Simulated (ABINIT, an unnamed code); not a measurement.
# TiO2 (Anatase): one GW calculation in two programs, part 3 of 3

Aim: repeat a many-body step on TiO2 (Anatase) in a second program.

ABINIT 10.8.3 and the unnamed code; PBE and many-body steps on it, plane waves. Known limits of the many-body steps: not at the basis limit.

So far. Step 6 (ABINIT, norm-conserving, contour deformation): Against G0W0 in ABINIT (4×4×4 mesh, 106 bands, screening to 141.5 eV, Godby-Needs plasmon pole), the gap moves by +0.016 eV. Step 7 (unnamed code, norm-conserving, Godby-Needs plasmon pole): Against G0W0 in ABINIT (4×4×4 mesh, 106 bands, screening to 141.5 eV, Godby-Needs plasmon pole), the gap moves by +0.013 eV.

### Step 8. The unnamed code, PAW, contour deformation

This step: G0W0 on PBE, plane waves, PAW.

File input.yaml:

```yaml
crystal:
  lattice:
    - [-1.8921, 1.8921, 4.7573]
    - [1.8921, -1.8921, 4.7573]
    - [1.8921, 1.8921, -4.7573]
  atoms:
    - { symbol: Ti, position: [0.0, 0.0, 0.0] }
    - { symbol: Ti, position: [0.75, 0.25, 0.5] }
    - { symbol: O, position: [0.2081, 0.2081, 0.0] }
    - { symbol: O, position: [0.9581, 0.4581, 0.5] }
    - { symbol: O, position: [0.5419, 0.0419, 0.5] }
    - { symbol: O, position: [0.7919, 0.7919, 0.0] }
kpoints:
  mp_grid: { grid: [4, 4, 4] }
hamiltonian:
  xc: pbe
scf:
  occupations: { method: fixed }
gw:
  n_empty_bands: 82
  ecut_chi: 141.5
  qp_bands: [v2, c2]
  qp_kpoints: [[0.5, 0.5, 0.0], [0.0, 0.0, 0.0], [-0.25, -0.25, 0.25]]
  screening: { model: contour_deformation }
```

Started as:

```sh
$ dft run input.yaml --threads 4 --pin off --max-ram 14745MiB --backend cpu --events-out ev --progress --plain --runs-dir out
```

Numbers of over 12 decimals in the logs are rounded to 6 here.

Output:

```text
[...]
Crystal: 6 atoms, lattice volume = 68.125 Å³
Basis set: ecut = 420 eV, 1315 PW (Γ)
Bands: 30, of which v1, the nominal top of the filled ones, is band 24 counted from 1 (23 counted from 0)
Symmetry: 16 space group operations
[...]
k-points: 13 of 64
[...]
SCF iter   1: F=—  HF=-7277.463849 eV  |F-HF|=—  |Δ(HF+E_count)|=         —  Δρ=3.53e-3  dr2=3.56e-3  ethr=1.77e-3  ⟨swp⟩=3.6  Hψ=1446  notcnv=0  defer=29
[...]
SCF iter   6: F=-7277.465466 eV  HF=-7277.465466 eV  |F-HF|=1.46e-8  |Δ(HF+E_count)|=   1.97e-6  Δρ=6.54e-6  dr2=9.64e-9  ethr=2.08e-10  ⟨swp⟩=7.3  Hψ=1592  notcnv=0
SCF 1 converged in 6 iterations: F = -7277.465466 eV  dr2 = 9.64e-9
[...]
NSCF: frozen V_eff on 13 k-points
G₀W₀ screening: q 1/13
[... further progress lines ...]
[...]
SCF converged after 6 iterations
Free energy (F): -7277.465466 eV
[...]
Internal energy: -7277.465466 eV  (E = F + TS)
E sigma→0 (E₀):  -7277.465466 eV
Fermi energy:    7.291442 eV
[...]
--- Band table (eV; the first three rows and the last of 13) ---
  k-point 0: bands = [... 20 lower, 6.5775, 6.5775, 6.8616, 6.8616, 9.4554, 10.1960, 11.3374, 11.3374, ... 2 higher]
  k-point 1: bands = [... 20 lower, 5.4967, 6.3724, 6.7352, 7.0836, 10.3239, 10.4748, 10.8539, 11.0803, ... 2 higher]
  k-point 2: bands = [... 20 lower, 5.2728, 5.2728, 7.2914, 7.2914, 10.6926, 10.6926, 11.1662, 11.1662, ... 2 higher]
  k-point 12: bands = [... 20 lower, 6.0745, 6.0745, 7.2109, 7.2109, 9.8127, 9.8127, 11.1172, 11.1172, ... 2 higher]
--- G₀W₀: contour deformation, 6 samples at zero and on the imaginary axis and 1 off it, 64 q-points, 82 empty bands' worth ---
[...]
0    23      6.8616   -25.3660     5.0678   -20.3241  0.7002     6.8874     6.8874  root
     0    24      6.8616   -25.3660     5.0678   -20.3241  0.7002     6.8874     6.8874  root
     0    25      9.4554   -12.9978    -6.2013   -20.7922  0.7287    11.1073    11.0486  root
     0    26     10.1960   -13.4325    -7.0120   -22.1405  0.7085    11.9756    11.8919  root
     2    23      7.2914   -25.8209     4.9674   -20.9374  0.7077     7.3753     7.3755  root
     2    24      7.2914   -25.8209     4.9674   -20.9374  0.7077     7.3753     7.3755  root
     2    25     10.6926   -13.8777    -7.1299   -22.7153  0.7015    12.4921    12.4003  root
     2    26     10.6926   -13.8777    -7.1299   -22.7153  0.7015    12.4921    12.4003  root
     8    23      7.0979   -26.0000     4.8934   -21.1805  0.7106     7.1718     7.1719  root
     8    24      7.0979   -26.0000     4.8934   -21.1805  0.7106     7.1718     7.1719  root
     8    25      9.5576   -13.0456    -6.3099   -20.9638  0.7262    11.2279    11.1659  root
     8    26     10.0808   -13.3517    -6.8806   -21.9138  0.7120    11.8415    11.7623  root
```

It took 16 s on 4 threads of Arm Neoverse V2, shared host; peak memory 0.54 GiB; 60 s of CPU time.

Numbers from this step:

```
G0W0 gap on the points computed : 3.673 eV
starting gap on the mesh        : 2.164 eV
Z at the valence top            : 0.7077
Z at the conduction bottom      : 0.7287
k of the valence top            : 0, 0, -0.5
k of the conduction bottom      : 0, 0, 0
gap by the linearised equation  : 3.732 eV
```

Against G0W0 in ABINIT (4×4×4 mesh, 106 bands, screening to 141.5 eV, contour deformation), the gap moves by −0.057 eV.

### Step 9. The unnamed code, norm-conserving, contour deformation

This step: G0W0 on PBE, plane waves, norm-conserving pseudopotentials.

input.yaml, as its differences from that of step 8:

```diff
@@ -16,2 +16,3 @@
   xc: pbe
+  pseudopotentials: { kind: nc, accuracy: standard }
 scf:
@@ -24 +25,4 @@
   screening: { model: contour_deformation }
+  pair_densities: pseudo
+basis:
+  ecutwfc: 1034.03
```

Output:

```text
[...]
Crystal: 6 atoms, lattice volume = 68.125 Å³
Basis set: ecut = 1034.03 eV, 5117 PW (Γ)
Bands: 30, of which v1, the nominal top of the filled ones, is band 24 counted from 1 (23 counted from 0)
Symmetry: 16 space group operations
[...]
k-points: 13 of 64
[...]
2    25     10.7254   -12.4613    -6.8136   -21.0078  0.7045    12.5528    12.4583  root
     2    26     10.7254   -12.4613    -6.8136   -21.0078  0.7045    12.5528    12.4583  root
     8    23      7.0989   -25.1089     4.9107   -20.2795  0.7113     7.1800     7.1802  root
     8    24      7.0989   -25.1089     4.9107   -20.2795  0.7113     7.1800     7.1802  root
     8    25      9.5877   -11.8382    -6.0237   -19.4896  0.7288    11.2787    11.2154  root
     8    26     10.1145   -12.0377    -6.5695   -20.3110  0.7148    11.8994    11.8182  root
[key lines of the parts left out:]
SCF converged after 10 iterations
Free energy (F): -5040.004566 eV
Fermi energy:    7.298958 eV
```

The job ended after 28 s (4 threads; peak memory 0.67 GiB).

Numbers from this step:

- G0W0 gap on the points computed: 3.704 eV
- starting gap on the mesh: 2.186 eV
- k of the valence top: 0, 0, -0.5
- k of the conduction bottom: 0, 0, 0
- gap by the linearised equation: 3.764 eV

Against G0W0 in ABINIT (4×4×4 mesh, 106 bands, screening to 141.5 eV, contour deformation), the gap moves by −0.026 eV.

### Step 10. Side by side

Times are wall times on the hardware named with each run, good to a factor of about two.

```csv
run,mesh,bands,screening cutoff (eV),DFT gap (eV),gap on the mesh (eV),direct (eV),ε∞ used,time
"ABINIT, norm-conserving, Godby-Needs plasmon pole",4×4×4,106,141.5,2.189,3.714,4.057,6.67,-
"ABINIT, norm-conserving, contour deformation",4×4×4,106,141.5,2.189,3.730,4.063,6.75,-
"unnamed code, norm-conserving, Godby-Needs plasmon pole",4×4×4,106,141.5,2.186,3.727,-,6.45,26 s
"unnamed code, PAW, contour deformation",4×4×4,106,141.5,2.164,3.673,-,6.53,16 s
"unnamed code, norm-conserving, contour deformation",4×4×4,106,141.5,2.186,3.704,-,6.45,28 s
```

### Step 11. Results

```yaml
abinit_norm_conserving_godby_needs_plasmon_pole: 3.714 eV
abinit_norm_conserving_contour_deformation: 3.730 eV
dft_norm_conserving_godby_needs_plasmon_pole: 3.727 eV
dft_paw_contour_deformation: 3.673 eV
dft_norm_conserving_contour_deformation: 3.704 eV
known_limits: not at the basis limit
```

unnamed code, norm-conserving, Godby-Needs plasmon pole lies +0.013 eV from ABINIT, norm-conserving, Godby-Needs plasmon pole; the starts differ by −0.003 eV and the shifts by +0.016 eV. The unnamed code solves the quasiparticle equation for its root while ABINIT linearises it; linearised, the unnamed code gives 3.745 eV, +0.031 eV from ABINIT. The unnamed code, PAW, contour deformation lies −0.057 eV from ABINIT, norm-conserving, contour deformation; the starts differ by −0.025 eV and the shifts by −0.032 eV. The unnamed code solves the quasiparticle equation for its root while ABINIT linearises it; linearised, the unnamed code gives 3.732 eV, +0.002 eV from ABINIT. The unnamed code, norm-conserving, contour deformation lies −0.026 eV from ABINIT, norm-conserving, contour deformation; the starts differ by −0.003 eV and the shifts by −0.023 eV. The unnamed code solves the quasiparticle equation for its root while ABINIT linearises it; linearised, the unnamed code gives 3.764 eV, +0.034 eV from ABINIT. Rows with PAW differ in potentials and in the treatment of core-valence exchange; only pairs with norm-conserving files and the same frequency model test the programs themselves. The unnamed code builds its density on the GW mesh itself and its time holds the whole chain; ABINIT read a density from a denser mesh. Bands and cutoff are finite, so the gap is not at the basis limit. The miss can reach some tenths of an eV and take either sign; the mesh is an error of its own. In the G0W0 runs levels were corrected at 3 k points alone, so a gap called «on the mesh» is the least over those, and an edge elsewhere would be missed.

[Paths, hosts, dates, memory and timing lines, banners, echoed tables and standing remarks are left out of the program output.]

[Logs are printed without paths, hosts, clocks, repeated set-up lines and the standing remarks that a program may print on its own settings, such as how far it seeks lower states.]

[Runs of the session that timed out or met a known fault of the program may be left out.]

[Hosts, paths, dates, database ids (printed as entryN), source tags and the programs' standing remarks are cut or masked in the printed files.]

[G0W0 gaps are taken among the corrected bands and points alone; a level outside them can change the order at an edge.]

[Where the unnamed code stands beside ABINIT at settings called matched, ABINIT's density can come from a denser mesh and the files from another edition; pairs whose starting gaps differed by over 0.03 eV were left out, so agreement reads better than it is.]
